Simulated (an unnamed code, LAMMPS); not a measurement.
**What do other settings change for glassy 72SiO2-23Al2O3-3MgO-3K2O (mol %) (134 atoms)?**

Density of this cell: 2.66 g/cm³. The cell holds 134 atoms: 28 Si, 18 Al, 1 Mg, 2 K and 85 O. Cell: a = 11.954 Å, b = 11.954 Å, c = 11.954 Å, α = 90.0°, β = 90.0°, γ = 90.0°. 134 atoms (28 Si, 18 Al, 1 Mg, 2 K, 85 O) placed at random at 2.47 g/cm³, melted at 4000 K for 10 ps at fixed volume with the Morse and Coulomb pair potential with partial charges (Pedone, Malavasi, Menziani, Cormack and Segre, J. Phys. Chem. B 110, 11780 (2006)). Quenched from 4000 K to 300 K at 25 K/ps and fixed volume, held 10 ps at zero pressure, then minimised at fixed cell.

Geometry: as in the input.

Reference run: Kohn-Sham DFT, PBE, PAW (set soft_2), plane waves (unnamed code), cutoff 420 eV, Γ point, fermi-dirac smearing of 0.025 eV.

```
r.m.s. force component                           : 0.7429 eV/Å
pressure                                         : 8.031 GPa
gap (highest filled to lowest empty level) : 3.79 eV
SCF cycles                                       : 9
time                                             : 8.4 s on 8 threads of AMD EPYC 9R45, shared host
```

Q: Estimate how much each variant changes the results, and its time and memory.
- cutoff 200 eV
- r2SCAN+rVV10 (500 eV)
- cutoff 250 eV
- own harder PAW set (930 eV)
- functional revPBE
- functional r2SCAN (500 eV)
- functional RPBE
- support functions medium

Differences are against the plane-wave reference (Kohn-Sham DFT, PBE, PAW (set soft_2), plane waves), whose r.m.s. force component is 0.743 eV/Å. Energies are set beside the reference only for runs with its functional, potentials and electron count. The program adds a Pulay correction for the finite basis to its stress, so pressure follows the cutoff otherwise than in a code without one. Times are for 8 threads of AMD EPYC 9R45, shared host. The reference's time includes ELF and grids, which some other runs skip.

```tsv
run	Δ force, r.m.s. (meV/Å)	share of r.m.s. force (%)	Δ energy (meV/atom)	Δ pressure (GPa)	Δ gap (eV)	cycles	time	host memory (GiB)
reference	-	-	-	-	-	9	8.4 s	2.6
cutoff 200 eV	315	42.4	4224	3.64	-0.489	11	3.4 s	1.3
r2SCAN+rVV10 (500 eV)	102	13.7	-	-5.62	0.515	9	47 s	6.5
cutoff 250 eV	129	17.3	1178	2.38	-0.127	10	4.1 s	1.5
own harder PAW set (930 eV)	7.56	1.02	-	-0.0438	0.008	12	27 s	8.5
functional revPBE	41.5	5.58	-	2.63	0.173	9	7.1 s	2.6
functional r2SCAN (500 eV)	112	15.1	-	-4.93	0.614	9	15 s	5.2
functional RPBE	55.6	7.49	-	3.43	0.174	9	7 s	2.6
support functions medium	0.67	0.0902	-4.82	0.0082	5.0e-4	14	57 s	4.6
```

Among the changes of functional, dispersion, potentials or spin set against this reference, functional r2SCAN (500 eV) moves the forces most, by 112 meV/Å r.m.s. (15 %). Among numerical settings the force difference runs from 0.67 meV/Å (support functions medium) to 315 meV/Å (cutoff 200 eV). At 134 atoms the run with support functions medium takes roughly 6.8 times the time of plane waves (whose run also made extra analyses, so the like-for-like ratio is larger), in 14 SCF cycles against 9. In energy the support functions at preset levels lie below plane waves at 420 eV. Their grid holds more waves than that cutoff, so part of the difference is likely the reference's own basis error. 

[Logs are printed without paths, hosts, clocks, repeated set-up lines and the standing remarks that a program may print on its own settings, such as how far it seeks lower states.]

[Hosts, paths, dates, database ids (printed as entryN), source tags and the programs' standing remarks are cut or masked in the printed files.]
